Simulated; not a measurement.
# Sn (Fd-3m, 2 atoms in the cell) under uniaxial strain along [110]

Aim: how do the optical modes of Sn (Fd-3m, 2 atoms in the cell) shift and split under this strain?

Program: an electronic-structure code. Level of theory: DFT PBEsol, scalar-relativistic, plane waves, PAW; PAW set soft_1. Results are calculated unless marked as measured.

The database entry behind the starting cell differs from later determinations by our own check (about 0.3 % short, nanocrystals), so it need not match the best structure at ambient conditions.

### 1. The structure

The structure is cubic, space group Fd-3m (No. 227). The conventional cell has a = 6.467 Å, b = 6.467 Å, c = 6.467 Å, α = 90.00°, β = 90.00°, γ = 90.00°. Sn has 4 Sn at 2.80 Å nearest.

### 2. Bringing the structure to rest

The cell and atoms are relaxed, since residual forces and stress would shift the frequencies.

File input.yaml:

```yaml
crystal:
  lattice:
    - [0.0, 3.2333428, 3.2333428]
    - [3.2333428, 0.0, 3.2333428]
    - [3.2333428, 3.2333428, 0.0]
  atoms:
    - { symbol: Sn, position: [0.5, 0.5, 0.5] }
    - { symbol: Sn, position: [0.75, 0.75, 0.75] }
kpoints:
  mp_grid: { grid: [12, 12, 12] }
hamiltonian:
  xc: pbesol
  pseudopotentials: { kind: paw, paw: { folder: soft_1 }, xc_functional: pbe }
scf:
  occupations: { method: gaussian, width: 0.1 }
output:
  forces: true
  stress: true
  eigenvalues: true
  write_density: true
  write_potential: true
  elf: true
  volumetric_format: npy
relax:
  adjacent_minimum: "off"
  f_tol: 0.005
  max_steps: 80
  cell: { stress_tol: 0.05 }
```

Run with:

```
> dft run input.yaml --threads 4 --pin off --max-ram 10240MiB --backend cpu --events-out ev --progress --plain --runs-dir out
```

Numbers of over 12 decimals in the logs are rounded to 6 here.

The program printed:

```text
Engine: dft, aarch64-unknown-linux-gnu
Pseudopotentials: kind: paw
Pseudopotential: Sn, paw, valence charge 14, recommended cutoff 420 eV (normal), soft_1/Sn.paw
Functional definition: PBEsol
  exchange = pbesol_x
  correlation = pbesol_c
Crystal: 2 atoms, lattice volume = 67.606 Å³
Basis set: ecut = 420 eV, 1363 PW (Γ), exchange–correlation on 64×64×64 points (8 copies of the dense FFT grid, shifted against one another)
Bands: 18, of which v1, the nominal top of the filled ones, is band 14 counted from 1 (13 counted from 0)
Symmetry: 48 space group operations
Space group: Fd-3m (ITA 227), of the structure as read, at distance tolerance 4.1e-5 Å
k-points: 72 of 1728
Non-local potential: Sn, projectors of the file, l = 0: 2, l = 1: 2, l = 2: 2, l = 3: 1
PAW form: soft (Blöchl's): semilocal exchange-correlation on the pseudo side does not see the compensation charge
PAW frozen core: Sn, regenerated for the run's functional, and the local potential with it (the file was generated under x = pbe(κ = 0.804, μ = 0.219515), c = pbe(β = 0.066725))
PAW one-centre angular grid: Sn, 590 points (default); XC on 64 Gauss nodes
Initial density: superposition of atomic densities (chi_scale 0.1, normalization cell)
Initial wavefunctions: pseudopotential atomic-orbital guess
Functional: x = pbesol(κ = 0.804, μ = 0.123457), c = pbesol(β = 0.046)
SCF iter   1: F=—  HF=-11899.708604 eV  |F-HF|=—  |Δ(HF+E_count)|=         —  Δρ=2.22e-2  dr2=3.48e-1  ethr=3.10e-3  ⟨swp⟩=5.9  Hψ=7221  notcnv=0
preconditioner: auto → Kerker (q_TF=auto, 2.356 Å⁻¹)  [metal: Δε(μ)=0.090 eV  Ē_g=19.994 eV  σ=0.100 eV  W_gap=0.41  n_scr=14 (ndim 8)  ℏωp=23.9 eV  f_vac=0.003  D(μ)=0.16/eV (n_scr^D=0)]
SCF iter   2: F=—  HF=-11899.666668 eV  |F-HF|=—  |Δ(HF+E_count)|=   4.19e-2  Δρ=1.45e-2  dr2=1.67e-1  ethr=1.24e-3  ⟨swp⟩=2.0  Hψ=2087  notcnv=0
SCF iter   3: F=—  HF=-11899.633944 eV  |F-HF|=—  |Δ(HF+E_count)|=   3.27e-2  Δρ=2.69e-3  dr2=1.35e-2  ethr=5.95e-4  ⟨swp⟩=2.0  Hψ=1540  notcnv=0
SCF iter   4: F=—  HF=-11899.634484 eV  |F-HF|=—  |Δ(HF+E_count)|=   5.41e-4  Δρ=1.47e-3  dr2=2.79e-3  ethr=4.82e-5  ⟨swp⟩=2.0  Hψ=1545  notcnv=0
SCF iter   5: F=—  HF=-11899.635603 eV  |F-HF|=—  |Δ(HF+E_count)|=   1.12e-3  Δρ=2.94e-4  dr2=7.64e-5  ethr=9.97e-6  ⟨swp⟩=2.0  Hψ=1599  notcnv=0
SCF iter   6: F=—  HF=-11899.635682 eV  |F-HF|=—  |Δ(HF+E_count)|=   7.89e-5  Δρ=5.54e-5  dr2=1.40e-6  ethr=2.73e-7  ⟨swp⟩=2.3  Hψ=1799  notcnv=0
SCF iter   7: F=-11899.635688 eV  HF=-11899.635688 eV  |F-HF|=1.17e-7  |Δ(HF+E_count)|=   6.22e-6  Δρ=9.00e-6  dr2=3.43e-8  ethr=3.57e-10  ⟨swp⟩=10.2  Hψ=10263  notcnv=0
SCF 1 converged in 7 iterations: F = -11899.635688 eV  dr2 = 3.43e-8
  greatest PAW one-centre occupation: 0.991 electrons in one spin orbital (limit 2), on the Sn atom at site 1 (counted from 0), in its partial waves of l = 2
relax step   1: F+E_penalty+E_count = -11899.63568830 eV  Δ(F+E_penalty+E_count) = +0.000e0 eV  max|allowed force component| = 1.388e-17 eV/Å  Δτ_max = 0.0000 Å  P = +1.533 GPa  Ω = 67.606 Å³  (7 SCF iters, dr2 threshold 1.00e-7 eV, accepted)
Crystal: 2 atoms, lattice volume = 71.346 Å³
Basis set: ecut = 420 eV, 1411 PW (Γ), exchange–correlation on 64×64×64 points (8 copies of the dense FFT grid, shifted against one another)
Initial density: handed on by an earlier stage of this run
Initial wavefunctions: those handed on with the density
iter 1 solved again at ethr=7.34e-6 eV; its pass at ethr=3.10e-3 eV (dr2=2.05e-3 eV) is discarded
SCF iter   1: F=—  HF=-11899.642730 eV  |F-HF|=—  |Δ(HF+E_count)|=         —  Δρ=1.56e-3  dr2=2.12e-3  ethr=7.34e-6  ⟨swp⟩=2.9  Hψ=9207  notcnv=0
preconditioner: auto → Kerker (q_TF=auto, 2.334 Å⁻¹)  [metal: Δε(μ)=0.071 eV  Ē_g=19.933 eV  σ=0.100 eV  W_gap=0.37  n_scr=14 (ndim 8)  ℏωp=23.3 eV  f_vac=0.108  D(μ)=0.26/eV (n_scr^D=0)]
SCF iter   2: F=—  HF=-11899.642771 eV  |F-HF|=—  |Δ(HF+E_count)|=   4.14e-5  Δρ=1.05e-3  dr2=1.14e-3  ethr=7.34e-6  ⟨swp⟩=1.0  Hψ=1296  notcnv=0
SCF iter   3: F=—  HF=-11899.642863 eV  |F-HF|=—  |Δ(HF+E_count)|=   9.17e-5  Δρ=2.61e-4  dr2=1.24e-4  ethr=4.08e-6  ⟨swp⟩=1.0  Hψ=1296  notcnv=0
SCF iter   4: F=—  HF=-11899.642927 eV  |F-HF|=—  |Δ(HF+E_count)|=   6.44e-5  Δρ=1.40e-4  dr2=2.82e-5  ethr=4.43e-7  ⟨swp⟩=2.8  Hψ=2183  notcnv=0
SCF iter   5: F=—  HF=-11899.642946 eV  |F-HF|=—  |Δ(HF+E_count)|=   1.89e-5  Δρ=1.83e-5  dr2=3.05e-7  ethr=1.01e-7  ⟨swp⟩=2.9  Hψ=2257  notcnv=0
SCF iter   6: F=-11899.642947 eV  HF=-11899.642947 eV  |F-HF|=2.38e-8  |Δ(HF+E_count)|=   8.62e-7  Δρ=3.50e-6  dr2=7.35e-9  ethr=7.14e-10  ⟨swp⟩=12.0  Hψ=10071  notcnv=0
SCF 2 converged in 6 iterations: F = -11899.642947 eV  dr2 = 7.35e-9
relax step   2: F+E_penalty+E_count = -11899.64294718 eV  Δ(F+E_penalty+E_count) = -7.259e-3 eV  max|allowed force component| = 1.850e-17 eV/Å  Δτ_max = 0.0000 Å  P = -0.777 GPa  Ω = 71.346 Å³  energy of the carried Pulay correction = -1.593e-4 eV  (6 SCF iters, dr2 threshold 2.00e-7 eV, accepted)
Crystal: 2 atoms, lattice volume = 70.042 Å³
iter 1 solved again at ethr=8.37e-7 eV; its pass at ethr=3.10e-3 eV (dr2=2.34e-4 eV) is discarded
SCF iter   1: F=—  HF=-11899.646420 eV  |F-HF|=—  |Δ(HF+E_count)|=         —  Δρ=5.28e-4  dr2=2.38e-4  ethr=8.37e-7  ⟨swp⟩=2.4  Hψ=8236  notcnv=0
preconditioner: auto → none  [insulator: Δε(μ)=0.112 eV  Ē_g=19.988 eV  σ=0.100 eV  W_gap=0.54  n_scr=14 (ndim 8)  ℏωp=23.5 eV  f_vac=0.084  D(μ)=0.25/eV (n_scr^D=0)  ε∞_Penn≈2.4]
SCF iter   2: F=—  HF=-11899.646420 eV  |F-HF|=—  |Δ(HF+E_count)|=   8.65e-7  Δρ=2.48e-4  dr2=4.83e-5  ethr=8.37e-7  ⟨swp⟩=1.0  Hψ=1296  notcnv=0
SCF iter   3: F=—  HF=-11899.646430 eV  |F-HF|=—  |Δ(HF+E_count)|=   9.69e-6  Δρ=2.28e-5  dr2=3.08e-7  ethr=1.73e-7  ⟨swp⟩=2.0  Hψ=1584  notcnv=0
SCF iter   4: F=-11899.646430 eV  HF=-11899.646430 eV  |F-HF|=9.34e-9  |Δ(HF+E_count)|=   1.76e-7  Δρ=8.29e-6  dr2=4.02e-8  ethr=7.14e-10  ⟨swp⟩=11.7  Hψ=10230  notcnv=0
SCF 3 converged in 4 iterations: F = -11899.646430 eV  dr2 = 4.02e-8
relax step   3: F+E_penalty+E_count = -11899.64643027 eV  Δ(F+E_penalty+E_count) = -3.483e-3 eV  max|allowed force component| = 8.789e-17 eV/Å  Δτ_max = 0.0000 Å  P = -0.052 GPa  Ω = 70.042 Å³  energy of the carried Pulay correction = -1.047e-4 eV  (4 SCF iters, dr2 threshold 2.00e-7 eV, accepted)
[...]
relax step   4: F+E_penalty+E_count = -11899.64644876 eV  Δ(F+E_penalty+E_count) = -1.850e-5 eV  max|allowed force component| = 4.163e-17 eV/Å  Δτ_max = 0.0000 Å  P = +0.002 GPa  Ω = 69.950 Å³  energy of the carried Pulay correction = -1.009e-4 eV  (3 SCF iters, dr2 threshold 6.83e-9 eV, accepted)
Initial wavefunctions: pseudopotential atomic-orbital guess (no wavefunctions were taken with the density)
iter 1 solved again at ethr=2.27e-7 eV; its pass at ethr=3.10e-3 eV (dr2=6.34e-5 eV) is discarded
SCF iter   1: F=—  HF=-11899.646534 eV  |F-HF|=—  |Δ(HF+E_count)|=         —  Δρ=4.62e-5  dr2=6.69e-8  ethr=2.27e-7  ⟨swp⟩=4.0  Hψ=11103  notcnv=0
SCF iter   2: F=—  HF=-11899.646550 eV  |F-HF|=—  |Δ(HF+E_count)|=   1.65e-5  Δρ=2.28e-5  dr2=1.53e-8  ethr=2.39e-10  ⟨swp⟩=2.0  Hψ=2294  notcnv=0
SCF iter   3: F=—  HF=-11899.646554 eV  |F-HF|=—  |Δ(HF+E_count)|=   3.95e-6  Δρ=4.10e-6  dr2=5.07e-10  ethr=5.46e-11  ⟨swp⟩=2.3  Hψ=1572  notcnv=0
SCF iter   4: F=-11899.646554 eV  HF=-11899.646554 eV  |F-HF|=4.06e-10  |Δ(HF+E_count)|=   1.29e-7  Δρ=2.94e-7  dr2=1.06e-11  ethr=1.00e-12  ⟨swp⟩=5.4  Hψ=6901  notcnv=0
SCF 5 converged in 4 iterations: F = -11899.646554 eV  dr2 = 1.06e-11
relax step   5: F+E_penalty+E_count = -11899.64655419 eV  Δ(F+E_penalty+E_count) = -1.054e-4 eV  max|allowed force component| = 1.026e-17 eV/Å  Δτ_max = 0.0000 Å  P = +0.002 GPa  Ω = 69.950 Å³  stress off target by 2.28e-3 GPa  SCF on the basis re-selected at this cell (its energy is not comparable with the rows above)  (4 SCF iters)
basis re-selected at this cell: Δ(F+E_penalty+E_count) = -1.054e-4 eV, ΔP = +0.000 GPa vs the last step (what re-selecting the basis moved, of the pressure what is left beyond the Pulay correction that the steps carried, after the strain that the cell walked since its last selection, with what the two solves' SCF thresholds leave and, on support functions, any second-order correction that the steps lacked; it is no m [...]
SCF converged after 4 iterations
Free energy (F): -11899.646554 eV
Harris-Foulkes:  -11899.646554 eV  (|F-HF|=4.06e-10)
Internal energy: -11899.645310 eV  (E = F + TS)
E sigma→0 (E₀):  -11899.645932 eV
Entropy (-TS):   -0.001244 eV (-0.622 meV/atom)
Fermi energy:    7.414299 eV
--- Per-component energies (eV) ---
  E_band       = -256.825783
  E_kinetic    = 336.748438
  E_local      = -2650.997844  (includes V_loc(G=0)·N_el)
  E_nonlocal   = 293.806630
  E_hartree    = 1286.219545
  E_xc         = -248.908417
  E_vxc        = -160.233592  (∫ρ·V_xc dr)
  E_paw        = -8592.620806  (= ΣΔE_a)
  E_vpaw       = -648.589009  (= ΣTr[D̂ρ^β])
  E_aug_tail   = 0.000579  (compensation charges beyond the density's cutoff)
  E_ewald      = -2324.463114
  E_core_change = 0.569679  (= ΣΔE_core)
  E_smearing   = -0.001244  (= −TS)
  E_closure    = 0.000000  (closes the sum)
  Σ components = -11899.646554   (vs F -11899.646554, Δ=0.00e0)
--- Forces (eV/Å), atoms counted from 1 ---
  atom   1  Sn     0.00000000     0.00000000     0.00000000
  atom   2  Sn     0.00000000     0.00000000     0.00000000
  max |Σ_I F_I| component: 5.55e-17 eV/Å
--- Stress (GPa, compression-positive) ---
        0.002284      -0.000000       0.000000
        0.000000       0.002284      -0.000000
        0.000000      -0.000000       0.002284
  P = ⅓ Tr σ = 0.0023 GPa (0.023 kbar)
--- Band table (eV; the first three rows and the last of 72) ---
  k-point 0: bands = [... 10 lower, -3.0429, 6.5756, 7.5195, 7.5195, 7.5195, 9.5780, 9.5780, 9.5780]
  k-point 1: bands = [... 10 lower, -2.9771, 5.7844, 7.3828, 7.3828, 7.8717, 9.7540, 9.7540, 9.8450]
  k-point 2: bands = [... 10 lower, -2.7824, 4.5799, 7.0900, 7.0900, 7.8920, 10.1284, 10.1284, 10.6808]
  k-point 71: bands = [... 10 lower, 0.0332, 0.0332, 4.4687, 4.4687, 10.7570, 10.7570, 11.4022, 11.4022]
--- Relaxed structure (4 steps of the walk, 4 accepted, 1 SCFs on fresh bases) ---
  F+E_penalty+E_count = -11899.64655419 eV   max|allowed force component| = 1.026e-17 eV/Å   (the final SCF, on the basis selected at the relaxed cell)
  cell:  # Å, volume = 69.9500 Å³
    - [0, 3.270287, 3.270287]
    - [3.270287, 0, 3.270287]
    - [3.270287, 3.270287, 0]
  atoms:
    - { symbol: Sn, position: [0.500000, 0.500000, 0.500000] }
    - { symbol: Sn, position: [0.75, 0.75, 0.75] }
```

Run time: 5.7 s. Hardware: 4 threads of Arm Neoverse V2, shared host; peak memory 0.39 GiB.

Step by step:

```
step  energy less that of the first step (eV)  largest force component (eV/Å)  pressure (GPa)  volume (Å³)
   1                                   0.0000                          0.0000            1.53        67.61
   2                                  -0.0073                          0.0000           -0.78        71.35
   3                                  -0.0107                          0.0000           -0.05        70.04
   4                                  -0.0108                          0.0000            0.00        69.95
  5*                                  -0.0109                          0.0000            0.00        69.95
```

Relaxation steps marked * repeat the geometry before them on a plane-wave basis chosen anew for their cell, so energy and pressure can jump there.

The run keeps the 48 symmetry operations that it works with, so distortions that break them were not tested.

```
conventional cell, symmetrised  before  after  change
                         a (Å)   6.467  6.541  +1.1 %
                         b (Å)   6.467  6.541  +1.1 %
                         c (Å)   6.467  6.541  +1.1 %
              volume (Å³/atom)   33.80  34.98  +3.5 %
```

The relaxed structure:

```xyz
2
Lattice="0.0000 3.2703 3.2703 3.2703 0.0000 3.2703 3.2703 3.2703 0.0000" Properties=species:S:1:pos:R:3 pbc="T T T"
Sn    3.2703    3.2703    3.2703
Sn    4.9054    4.9054    4.9054
```

This step gave:

| Property | Result |
| --- | --- |
| pressure | 0.002284 GPa |
| volume per atom | 34.98 Å³ |
| gap on the k-mesh | 0 eV |

Electrostatic potential energy in the ac plane of a cell with a along [110], b along [-110] and c along [001] of the cube at fractional y = 0.000, with atoms of Sn within 0.2 Å of it. With pseudopotentials it is smooth inside the atoms' cores, unlike the true potential.

Values in eV, 10 rows by 16 columns, each cell a mean:
```
 -5 -13   7  10  10   8  -7 -11  -5 -13   7  10  10   8  -7 -11
 -5   4   9  11  11  10   6  -3  -5   4   9  11  11  10   6  -3
  9  10  11  11  11  11  10  10   9  10  11  11  11  11  10  10
 11  11  11  11  11  11  11  11  11  11  11  11  11  11  11  11
 11  11  11  10  10  11  11  11  11  11  11  10  10  11  11  11
 11  10   8   3   2   7  10  11  11  10   8   3   2   7  10  11
 11   9  -3 -15 -13 -10   7  10  11   9  -3 -15 -13 -10   7  10
  8   7 -11   0   8 -16   5   8   8   7 -11   0   8 -16   5   8
-12  -1   0 -15 -15  -5   2 -10 -12  -1   0 -15 -15  -5   2 -10
  3 -15   5   6   6   6 -10  -5   3 -15   5   6   6   6 -10  -5
```
Columns run along a (9.2 Å; values clipped at the 3rd and 97th percentile), rows up along c (6.5 Å), edges of the conventional cell, whose origin can differ from the input's. Atoms in or near the plane, at fractional coordinates: Sn at (0.00, 0.00), Sn at (0.50, 0.00), Sn at (0.25, 0.25), Sn at (0.75, 0.25).

ELF in the ac plane of a cell with a along [110], b along [-110] and c along [001] of the cube at fractional y = 0.000, with atoms of Sn within 0.2 Å of it. It is the smooth field of the valence electrons, not physical close to the nuclei.

Ten even steps from '0' (0.00) to '9' (0.58), each cell a mean:
```
01466534665200146653466520
24564211355422456421135542
55653100245555565310024555
66531000024666653100002466
54210000012345421000001234
21100000000112110000000011
00000000000000000000000000
00001121100000000112110000
00012444320000001244432000
00135666542000013566654200
01356555554100135655555410
12465423455311246542345531
34664100356543466410035654
67864000258866786400025886
67985201379866798520137986
45797544699644579754469964
12589766897311258976689731
00478767885200047876788520
```
Columns run along a (9.2 Å), rows up along c (6.5 Å), edges of the conventional cell, whose origin can differ from the input's. Atoms in or near the plane, at fractional coordinates: Sn at (0.00, 0.00), Sn at (0.50, 0.00), Sn at (0.25, 0.25), Sn at (0.75, 0.25).

Valence density in the ac plane of a cell with a along [110], b along [-110] and c along [001] of the cube at fractional y = 0.000, with atoms of Sn within 0.2 Å of it. It is the smooth field of the valence electrons, not physical close to the nuclei.

Ten steps, logarithmic in the rise over the least value, from '_' (0 e/Å³) to '@' (11 e/Å³), each cell a mean:
```
@@%%++::..______....--**@@@@%%++::..______....--**@@
##++--..__________..::==**##++--..__________..::==**
----::..____________..::------::..____________..::--
......________________..........________________....
..________________________..________________________
____________________________________________________
____________________________________________________
____________________________________________________
____________________________________________________
________..........________________..........________
______..::------::..____________..::------::..______
______..--++##**==::..__________..--++##**==::..____
____..::++%%@@@@**--....______..::++%%@@@@**--....__
....::--++%%@@@@##--::........::--++%%@@@@##--::....
::::::--==##%%%%**--::::::::::::--==##%%%%**--::::::
++==------==++++--------++++==------==++++--------++
%%##==--::::::::::::--**%%%%##==--::::::::::::--**%%
@@%%++::::........::==##@@@@%%++::::........::==##@@
```
Columns run along a (9.2 Å), rows up along c (6.5 Å), edges of the conventional cell, whose origin can differ from the input's. Atoms in or near the plane, at fractional coordinates: Sn at (0.00, 0.00), Sn at (0.50, 0.00), Sn at (0.25, 0.25), Sn at (0.75, 0.25).

In this step the volume went from 33.80 to 34.98 Å³/atom.

### 3. Tight relaxation

At this level the gap closes at Γ, and partly filled states there would soften the modes. So, after a tight relaxation on a Γ-centred mesh that is not shown, the volume is relaxed again on 12×12×12 points shifted off Γ, the mesh of all runs that follow.

File input.yaml:

```yaml
crystal:
  lattice:
    - [0.0, 3.2702873191, 3.2702873191]
    - [3.2702873191, 0.0, 3.2702873191]
    - [3.2702873191, 3.2702873191, 0.0]
  atoms:
    - { symbol: Sn, position: [0.5, 0.5, 0.5] }
    - { symbol: Sn, position: [0.75, 0.75, 0.75] }
kpoints:
  mp_grid: { grid: [12, 12, 12], shift: [0.5, 0.5, 0.5] }
hamiltonian:
  xc: pbesol
  pseudopotentials: { kind: paw, paw: { folder: soft_1 }, xc_functional: pbe }
scf:
  occupations: { method: gaussian, width: 0.015 }
output:
  forces: true
  stress: true
  eigenvalues: true
relax:
  adjacent_minimum: "off"
  f_tol: 0.001
  max_steps: 60
  cell: { stress_tol: 0.01, fix: [shape] }
```

The program printed:

```text
[...]
k-point 181: bands = [... 10 lower, -1.4051, 1.2083, 5.6985, 6.2694, 7.9788, 10.5326, 10.8371, 13.2647]
--- Relaxed structure (3 steps of the walk, 2 accepted, 1 SCFs on fresh bases) ---
[...]
cell:  # Å, volume = 69.9102 Å³
    - [0, 3.269667, 3.269667]
    - [3.269667, 0, 3.269667]
    - [3.269667, 3.269667, 0]
  atoms:
    - { symbol: Sn, position: [0.499938, 0.499938, 0.499938] }
    - { symbol: Sn, position: [0.750062, 0.750062, 0.750062] }
[key lines of the parts left out:]
SCF converged after 4 iterations
Free energy (F): -11899.646822 eV
Fermi energy:    7.457786 eV
P = ⅓ Tr σ = -0.0020 GPa (-0.020 kbar)
```

Elapsed: 11 s, on 4 threads; peak memory 0.48 GiB; 43 s of CPU time.

Little changed from the start: no atom moved by 0.005 Å and no cell edge by 0.1 %.

This step gave:

```
pressure        : -0.001969 GPa
volume per atom : 34.96 Å³
```

The largest force component left is 0.13 meV/Å and the pressure is -0.002 GPa, within the tolerances set. The cell now holds 34.96 Å³/atom.

(Part 1 of 3 ends here.)

[Logs are printed without paths, hosts, clocks, repeated set-up lines and the standing remarks that a program may print on its own settings, such as how far it seeks lower states.]

[Hosts, paths, dates, database ids (printed as entryN), source tags and the programs' standing remarks are cut or masked in the printed files.]
